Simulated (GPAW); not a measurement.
# F K ELNES/XANES of KF (Pm-3m) from DFT

What does one-electron theory with a core hole give for the F K edge of KF (Pm-3m)?

Program: GPAW 26.7.0. Level of theory: X-ray absorption from dipole matrix elements to empty bands, plane-wave PAW LDA. Results are calculated unless marked as measured.

### Step 1. Set-up

The structure is cubic, space group Pm-3m (No. 221). The conventional cell has a = 3.259 Å, b = 3.259 Å, c = 3.259 Å, α = 90.00°, β = 90.00°, γ = 90.00°. Nearest to K lie 8 F at 2.82 Å. Nearest to F lie 8 K at 2.82 Å. Farther neighbours and most contacts between anions are not listed.

As a file:

```xyz
2
Lattice="3.2590 0.0000 0.0000 0.0000 3.2590 0.0000 0.0000 0.0000 3.2590" Properties=species:S:1:pos:R:3 pbc="T T T"
K     0.0000    0.0000    0.0000
F     1.6295    1.6295    1.6295
```

### Step 2. Ground state of the crystal

The ground state comes first: it tells whether the system has a gap, which decides how the excited electron is treated.

Contents of scf.py:

```python
import numpy as np
from ase import Atoms
from ase.parallel import parprint, paropen
from gpaw import GPAW, PW, FermiDirac, Mixer, MixerDif, setup_paths
from gpaw.test import gen
setup_paths.insert(0, '.')
gen('F', name='nch1s', xcname='LDA', corehole=(1, 0, 0), write_xml=True)
from gpaw.mpi import world
world.barrier()

atoms = Atoms('KF',
    cell=[[3.258955, 0, 0],
     [0, 3.258955, 0],
     [0, 0, 3.258955]],
    scaled_positions=[[0, 0, 0],
     [0.5, 0.5, 0.5]],
    pbc=True)
atoms.calc = calc = GPAW(legacy_gpaw=True, mode=PW(500, force_complex_dtype=True), xc='LDA', setups={1: 'nch1s'},
    kpts={'size': (8, 8, 8), 'gamma': True}, occupations=FermiDirac(0.05),
    charge=0, mixer=Mixer(0.1, 5, 50), maxiter=150,
    convergence={'density': 0.0001, 'eigenstates': 1e-6}, txt='scf.txt')
energy = atoms.get_potential_energy() + calc.get_reference_energy()
ef = calc.get_fermi_level()
out = dict(energy=energy, fermi=ef, forces=atoms.get_forces().tolist())
parprint(f'all-electron energy {energy:.4f} eV, Fermi level {ef:.4f} eV')
ev = np.array([[calc.get_eigenvalues(k, s) for k in range(len(calc.get_ibz_k_points()))] for s in range(calc.get_number_of_spins())])
out['homo'], out['lumo'], out['counts'] = ev[ev < ef].max(), ev[ev > ef].min(), sorted(set((ev < ef).sum((0, 2)).tolist()))
out['filled'] = (ev[:, 0] < ef).sum(1).tolist()
import json
with paropen('out.json', 'w') as f:
    json.dump(out, f)
```

On the command line:

```
$ OMP_NUM_THREADS=1 mpirun -n 4 gpaw python scf.py
```

Numbers of over 12 decimals in the logs are rounded to 6 here.

What it wrote:

```text
Input parameters:
  convergence: {density: 0.0001,
                eigenstates: 1e-06}
  kpts: {gamma: True,
         size: (8, 8, 8)}
  maxiter: 150
  mixer: {backend: pulay,
          beta: 0.1,
          method: separate,
          nmaxold: 5,
          weight: 50}
  mode: {ecut: 500.0,
         force_complex_dtype: True,
         name: pw}
  occupations: {fixmagmom: False,
                name: fermi-dirac,
                width: 0.05}
  setups: {1: nch1s}

Initialize ...

[... PAW data sets ...]

Reference energy: -19039.628774  # eV

Spin-paired calculation

[... convergence settings ...]
Symmetries present (total): 48
  [... symmetry matrices ...]

512 k-points: 8 x 8 x 8 Monkhorst-Pack grid + [1/16,1/16,1/16]
35 k-points in the irreducible part of the Brillouin zone
       k-points in crystal coordinates                weights
   0:     0.00000000    0.00000000    0.00000000          1/512
   1:     0.12500000    0.00000000    0.00000000          6/512
   2:     0.12500000    0.12500000    0.00000000         12/512
   3:     0.12500000    0.12500000    0.12500000          8/512
   4:     0.25000000    0.00000000    0.00000000          6/512
   5:     0.25000000    0.12500000    0.00000000         24/512
   6:     0.25000000    0.12500000    0.12500000         24/512
   7:     0.25000000    0.25000000    0.00000000         12/512
   8:     0.25000000    0.25000000    0.12500000         24/512
   9:     0.25000000    0.25000000    0.25000000          8/512
          ...
  34:     0.50000000    0.50000000    0.50000000          1/512

Wave functions: Plane wave expansion
  Cutoff energy: 500.000 eV
  Number of coefficients (min, max): 868, 912
  Pulay-stress correction: 0.000000 eV/Ang^3 (de/decut=0.000000)
  Using FFTW library
  Wavefunction extrapolation:
    Improved wavefunction reuse through dual PAW basis

Occupation numbers: Fermi-Dirac:
  width: 0.0500  # eV

Eigensolver
   Davidson(niter=2)

Densities:
  Coarse grid: 18*18*18 grid
  Fine grid: 36*36*36 grid
  Total Charge: 0.000000

Density mixing:
  Method: separate
  Backend: pulay
  Linear mixing parameter: 0.1
  old densities: 5
  Width of damping distribution: 1.1
  Damping of long wavelength oscillations: 50

[... Hamiltonian set-up ...]
Number of atoms: 2
Number of atomic orbitals: 9
Number of bands in calculation: 9
Number of valence electrons: 16
Bands to converge: occupied

... initialized

Initializing position-dependent things.

Density initialized from atomic densities
Creating initial wave functions:
  9 bands from LCAO basis set

Positions:
   0 K      0.000000    0.000000    0.000000    ( 0.0000,  0.0000,  0.0000)
   1 F      1.629477    1.629477    1.629477    ( 0.0000,  0.0000,  0.0000)

Unit cell:
           periodic     x           y           z      points  spacing
  1. axis:    yes    3.258955    0.000000    0.000000    18     0.1811
  2. axis:    yes    0.000000    3.258955    0.000000    18     0.1811
  3. axis:    yes    0.000000    0.000000    3.258955    18     0.1811

  Lengths:   3.258955   3.258955   3.258955
  Angles:   90.000000  90.000000  90.000000

Effective grid spacing dv^(1/3) = 0.1811

iter:   1    -9.617687
iter:   2    -9.312808   -1.03  -1.30
iter:   3    -8.981478   -0.66  -1.37
iter:   4    -8.934205   -1.38  -1.50
iter:   5    -8.925331   -1.99  -1.68
iter:   6    -8.969886   -1.18  -2.27
iter:   7    -8.926124   -2.39  -1.98
iter:   8    -8.922014   -2.83  -2.28
iter:   9    -8.927154c  -3.21  -2.44
iter:  10    -8.926160c  -5.19  -2.31
iter:  11    -8.934460   -1.38  -2.32
iter:  12    -8.933156   -2.71  -2.27
iter:  13    -8.929722c  -4.11  -2.25
iter:  14    -8.923631   -2.98  -2.30
iter:  15    -8.919136   -2.42  -2.47
iter:  16    -8.920658c  -2.32  -3.05
iter:  17    -8.919308c  -3.87  -2.69
iter:  18    -8.919127c  -3.44  -3.08
iter:  19    -8.919116c  -5.42  -3.69
iter:  20    -8.919114c  -6.15c -3.94
iter:  21    -8.919114c  -6.05c -4.13c

Converged after 21 iterations.

Dipole moment: (-0.000000, 0.000000, -0.000000) |e|*Ang

Energy contributions relative to reference atoms: (reference = -19039.628774)

Kinetic:         +1.410464
Potential:       -0.670808
External:        +0.000000
XC:              -9.210249
Entropy (-ST):   -0.000000
Local:           -0.448521
SIC:             +0.000000
--------------------------
Free energy:     -8.919114
Extrapolated:    -8.919114

Showing only first 2 kpts
 Kpt  Band  Eigenvalues  Occupancy
  0     6      0.16958    2.00000
  0     7      0.16958    2.00000
  0     8      6.13961    0.00000

  1     6      0.15459    2.00000
  1     7      0.15459    2.00000
  1     8      6.56167    0.00000

Fermi level: 2.03816

Gap: 5.913 eV
Transition (v -> c):
  (s=0, k=30, n=7, [0.50, 0.50, 0.00]) -> (s=0, k=0, n=8, [0.00, 0.00, 0.00])
Direct/indirect transitions are different
Direct gap: 5.970 eV
Transition at: (s=0, k=0, n=7, [0.00, 0.00, 0.00])

Forces in eV/Ang:
  0 K     0.00000    0.00000   -0.00000
  1 F    -0.00000   -0.00000    0.00000
Scalar-relativistic atomic LDA calculation for F (Fluorine, Z=9)
Core hole in 1s state (1s occupation: 2.0)
300 radial gridpoints.
|------------------------------------------------|
|------------------------------------------------|
[... the atom generator's iteration count ...]

Energy contributions:
-------------------------
Kinetic:      +98.924702
XC:            -9.628727
Potential:   -188.480882
-------------------------
Total:        -99.184907

state      eigenvalue         ekin         rmax
-----------------------------------------------
1s^2.0 :   -24.213779    36.855229        0.115
2s^2.0 :    -1.089490     4.159703        0.767
2p^5.0 :    -0.415007     3.378968        0.703
-----------------------------------------------
(units: Bohr and Hartree)

Generating PAW setup
Kinetic energy of the core from tauc = 73.784289
Cutoffs:
rc(s)=1.200
rc(p)=1.200
rc(d)=1.200
rc(vbar)=1.080
rc(comp)=1.200
rc(nct)=1.200

Kinetic energy of the core states: 73.710458
Charge: 0.0
Core electrons: 2.0
Valence electrons: 7.0
Pseudo-core charge: 0.000387
Shape function alpha=6.944
Pseudo-electron charge 6.013308
state    eigenvalue         norm
--------------------------------
2s(2) :    -1.089490     1.062936
*s    :    -0.089490
2p(5) :    -0.415007     0.777410
*p    :     0.584993
*d    :     0.000000
--------------------------------

Diagonalizing with gridspacing h=0.050

state   all-electron     PAW
-------------------------------
2s:      -1.089490    -1.091166
2p:      -0.415007    -0.417133
*d:                    0.051257
*f:                    0.077758
-------------------------------
all-electron energy -19048.5479 eV, Fermi level 2.0382 eV
```

Wall time 4.7 s (4 MPI ranks of AMD EPYC 9R14 (Zen 4), shared host); peak memory 0.16 GiB.

The mesh shows a gap of 5.91 eV, so the hole is first treated in a charged cell, without the excited electron.

### Step 3. Spectrum without a core hole, F atom 2

Without a hole the spectrum is the empty density of states of the right symmetry on the absorber, weighted by matrix elements. It needs only the small cell and serves as the baseline. The data set with a hole of occupation 0 only carries the core orbital.

The absorber has 8 K at 2.82 Å (cubic, site symmetry m-3m).

Contents of xas.py:

```python
import numpy as np
from ase import Atoms
from ase.parallel import parprint, paropen
from gpaw import GPAW, PW, FermiDirac, Mixer, MixerDif, setup_paths
from gpaw.test import gen
setup_paths.insert(0, '.')
gen('F', name='nch1s', xcname='LDA', corehole=(1, 0, 0), write_xml=True)
from gpaw.mpi import world
world.barrier()

atoms = Atoms('KF',
    cell=[[3.258955, 0, 0],
     [0, 3.258955, 0],
     [0, 0, 3.258955]],
    scaled_positions=[[0, 0, 0],
     [0.5, 0.5, 0.5]],
    pbc=True)
atoms.calc = calc = GPAW(legacy_gpaw=True, mode=PW(500, force_complex_dtype=True), xc='LDA', setups={1: 'nch1s'},
    kpts={'size': (8, 8, 8), 'gamma': True}, occupations=FermiDirac(0.02),
    charge=0, mixer=Mixer(0.1, 5, 50), maxiter=150,
    convergence={'density': 0.0001, 'eigenstates': 1e-6}, txt='scf.txt')
energy = atoms.get_potential_energy() + calc.get_reference_energy()
ef = calc.get_fermi_level()
out = dict(energy=energy, fermi=ef, forces=atoms.get_forces().tolist())
parprint(f'all-electron energy {energy:.4f} eV, Fermi level {ef:.4f} eV')
ev = np.array([[calc.get_eigenvalues(k, s) for k in range(len(calc.get_ibz_k_points()))] for s in range(calc.get_number_of_spins())])
out['homo'], out['lumo'], out['counts'] = ev[ev < ef].max(), ev[ev > ef].min(), sorted(set((ev < ef).sum((0, 2)).tolist()))
out['filled'] = (ev[:, 0] < ef).sum(1).tolist()

from ase.units import Ha
from gpaw.xas import dipole_matrix_elements
nb = int(calc.get_number_of_electrons() / 2) + 24
top = nb
nscf = calc.fixed_density(kpts={'size': (7, 7, 7), 'gamma': True},
    convergence={'eigenstates': 1.0}, txt='nscf.txt')
nscf.diagonalize_full_hamiltonian(nbands=nb)
cell = atoms.cell.array
ops = [cell.T @ U.T @ np.linalg.inv(cell.T) for U in nscf.wfs.kd.symmetry.op_scc]
filled = [8]  # bands filled in the ground state, by spin
E = np.arange(-25, 34, 0.1)
fwhm = np.interp(E, [4, 25], [0.9, 3.5])
Y, X, zero, highest = 0, 0, 1e9, 1e9
for spin in range(nscf.get_number_of_spins()):
    wfs = nscf.wfs
    mine = wfs.bd.get_slice()  # this rank's bands
    A = dipole_matrix_elements(wfs.setups[1])
    eps = np.zeros((wfs.kd.nibzkpts, nb))
    d = np.zeros((3, A.shape[1], wfs.kd.nibzkpts, nb), complex)
    for kpt in wfs.kpt_u:
        if kpt.s == spin and 1 in kpt.P_ani:
            eps[kpt.k, mine] = kpt.eps_n * Ha
            d[:, :, kpt.k, mine] = (kpt.weight * wfs.nspins / 2) ** 0.5 * np.inner(A, kpt.P_ani[1])
    world.sum(eps)
    world.sum(d)
    T = np.einsum('amkn,bmkn->abkn', d, d.conj()).real
    T = sum(np.einsum('ai,ijkn,bj->abkn', R, T, R) for R in ops) / len(ops)
    empty = np.ones_like(eps, bool) & (np.arange(nb) >= filled[spin])
    zero, highest = min(zero, eps[empty].min()), min(highest, eps[:, top - 1].min())
    lines = [(eps, T, empty)] if spin == 0 else lines + [(eps, T, empty)]
for eps, T, empty in lines:
    f = np.einsum('aakn->akn', T).reshape(3, -1)
    x = eps.ravel() - zero
    w = np.interp(x, E, fwhm) / 2.35482
    g = np.exp(-0.5 * ((E[:, None] - x) / w) ** 2) / (w * (2 * np.pi) ** 0.5)
    Y = Y + (f * empty.ravel()) @ g.T
    X = X + (f * ~empty.ravel()) @ g.T
out.update(E=E.round(2).tolist(), xas=Y.tolist(), xes=X.tolist(), zero=zero, valid=highest - zero, nk=len(eps), nb=nb)
for i in range(0, len(E), 10):
    parprint(f'{E[i]:7.2f}', *(f'{v:10.3e}' for v in Y[:, i]))
import json
with paropen('out.json', 'w') as f:
    json.dump(out, f)
```

On the command line:

```
$ OMP_NUM_THREADS=1 mpirun -n 4 gpaw python xas.py
```

What it wrote:

```text
Input parameters:
  convergence: {density: 0.0001,
                eigenstates: 1e-06}
  kpts: {gamma: True,
         size: (8, 8, 8)}
  maxiter: 150
  mixer: {backend: pulay,
          beta: 0.1,
          method: separate,
          nmaxold: 5,
          weight: 50}
  mode: {ecut: 500.0,
         force_complex_dtype: True,
         name: pw}
  occupations: {fixmagmom: False,
                name: fermi-dirac,
[...]
*p    :     0.584993
*d    :     0.000000
--------------------------------

Diagonalizing with gridspacing h=0.050

state   all-electron     PAW
-------------------------------
2s:      -1.089490    -1.091166
2p:      -0.415007    -0.417133
*d:                    0.051257
*f:                    0.077758
-------------------------------
all-electron energy -19048.5479 eV, Fermi level 2.0382 eV
[...]
32.00  2.493e-05  2.493e-05  2.493e-05
  33.00  2.553e-05  2.553e-05  2.553e-05
[key lines of the parts left out:]
Converged after 21 iterations.
Dipole moment: (-0.000000, -0.000000, -0.000000) |e|*Ang
Free energy:     -8.919114
Fermi level: 2.03816
```

It took 8.1 s on 4 MPI ranks; peak memory 0.25 GiB; 31 s of CPU time.

The F K spectrum, F atom 2, no core hole (energy from the lowest empty level; intensity scaled to a mean of 1 over the first 20 eV):

```tsv
E (eV)	intensity
-2.0	0.00
-1.0	0.00
0.0	0.01
1.0	0.13
2.0	0.56
3.0	1.69
4.0	1.89
5.0	3.15
6.0	2.09
7.0	1.80
8.0	0.82
9.0	0.17
10.0	0.57
11.0	0.77
12.0	0.75
13.0	0.75
14.0	0.73
15.0	0.72
16.0	0.72
17.0	0.67
18.0	0.64
19.0	0.80
20.0	1.21
21.0	1.68
22.0	1.82
23.0	1.50
24.0	1.09
25.0	0.91
26.0	0.90
27.0	0.89
28.0	0.79
29.0	0.65
30.0	0.56
31.0	0.55
```

Main maxima below 24 eV (height): 3.5 eV (2.02), 5.1 eV (3.18), 10.9 eV (0.77) and 21.8 eV (1.83). A K edge sees empty p states on the absorber.

The same matrix elements for filled bands give the F K emission of F atom 2 (ground-state approximation; energy from the lowest empty level, largest value 1):

```tsv
E (eV)	emission
-24.00	0.00
-23.25	0.00
-22.50	0.00
-21.75	0.00
-21.00	0.00
-20.25	0.00
-19.50	0.00
-18.75	0.00
-18.00	0.00
-17.25	0.00
-16.50	0.00
-15.75	0.00
-15.00	0.00
-14.25	0.00
-13.50	0.00
-12.75	0.00
-12.00	0.00
-11.25	0.00
-10.50	0.00
-9.75	0.00
-9.00	0.00
-8.25	0.00
-7.50	0.10
-6.75	0.78
-6.00	0.76
-5.25	0.06
-4.50	0.00
-3.75	0.00
-3.00	0.00
-2.25	0.00
-1.50	0.00
-0.75	0.00
0.00	0.00
0.75	0.00
1.50	0.00
2.25	0.00
3.00	0.00
```

Emission maxima: -6.4 eV (1.00).

### Step 4. Supercell without a hole, the energy reference

The photon energy needs a difference of total energies, so the cell and mesh of the coming hole run are first run without a hole.

scf.py, as its differences from that of step 2:

```diff
@@ -10,11 +10,17 @@
 
-atoms = Atoms('KF',
-    cell=[[3.258955, 0, 0],
-     [0, 3.258955, 0],
-     [0, 0, 3.258955]],
+atoms = Atoms('K4F4',
+    cell=[[3.258955, 3.258955, 3.258955],
+     [-3.258955, 3.258955, -3.258955],
+     [-3.258955, -3.258955, 3.258955]],
     scaled_positions=[[0, 0, 0],
-     [0.5, 0.5, 0.5]],
+     [0, 0.5, 0.5],
+     [0.5, 0, 0.5],
+     [0.5, 0.5, 0],
+     [0.5, 0, 0],
+     [0.5, 0.5, 0.5],
+     [0, 0, 0.5],
+     [0, 0.5, 0]],
     pbc=True)
-atoms.calc = calc = GPAW(legacy_gpaw=True, mode=PW(500, force_complex_dtype=True), xc='LDA', setups={1: 'nch1s'},
-    kpts={'size': (8, 8, 8), 'gamma': True}, occupations=FermiDirac(0.05),
+atoms.calc = calc = GPAW(legacy_gpaw=True, mode=PW(500, force_complex_dtype=True), xc='LDA', setups={4: 'nch1s'},
+    kpts={'size': (4, 4, 4), 'gamma': True}, occupations=FermiDirac(0.02),
     charge=0, mixer=Mixer(0.1, 5, 50), maxiter=150,
```

On the command line:

```
$ OMP_NUM_THREADS=1 mpirun -n 4 gpaw python scf.py
```

What it wrote:

```text
Input parameters:
  convergence: {density: 0.0001,
                eigenstates: 1e-06}
  kpts: {gamma: True,
         size: (4, 4, 4)}
  maxiter: 150
  mixer: {backend: pulay,
          beta: 0.1,
          method: separate,
          nmaxold: 5,
          weight: 50}
  mode: {ecut: 500.0,
         force_complex_dtype: True,
         name: pw}
  occupations: {fixmagmom: False,
                name: fermi-dirac,
[...]
--------------------------------
2s(2) :    -1.089490     1.062936
*s    :    -0.089490
2p(5) :    -0.415007     0.777410
*p    :     0.584993
*d    :     0.000000
--------------------------------

Diagonalizing with gridspacing h=0.050

state   all-electron     PAW
-------------------------------
2s:      -1.089490    -1.091166
2p:      -0.415007    -0.417133
*d:                    0.051257
*f:                    0.077758
-------------------------------
all-electron energy -76194.1927 eV, Fermi level 2.0387 eV
[key lines of the parts left out:]
Converged after 23 iterations.
Dipole moment: (0.000000, -0.000000, -0.000000) |e|*Ang
Free energy:    -35.677552
Fermi level: 2.03875
```

It took 13 s on 4 MPI ranks; peak memory 0.23 GiB; 50 s of CPU time.

Reference energy: -76194.193 eV with the cores included.

(Part 1 of 2 ends here.)

[Banner, clock and machine lines of the logs are left out without a mark of their own.]

[Logs are printed without paths, hosts, clocks, repeated set-up lines and the standing remarks that a program may print on its own settings, such as how far it seeks lower states.]

[Hosts, paths, dates, database ids (printed as entryN), source tags and the programs' standing remarks are cut or masked in the printed files.]

[Lists of maxima count a maximum above −3 eV only where it reaches 4 % of the highest in the window and stands out from its surroundings by 2 % of it (1.5 % where it reaches 55 %); shoulders and weaker maxima are passed over, and of the rest the first, up to two pre-edge ones and the few strongest are named.]
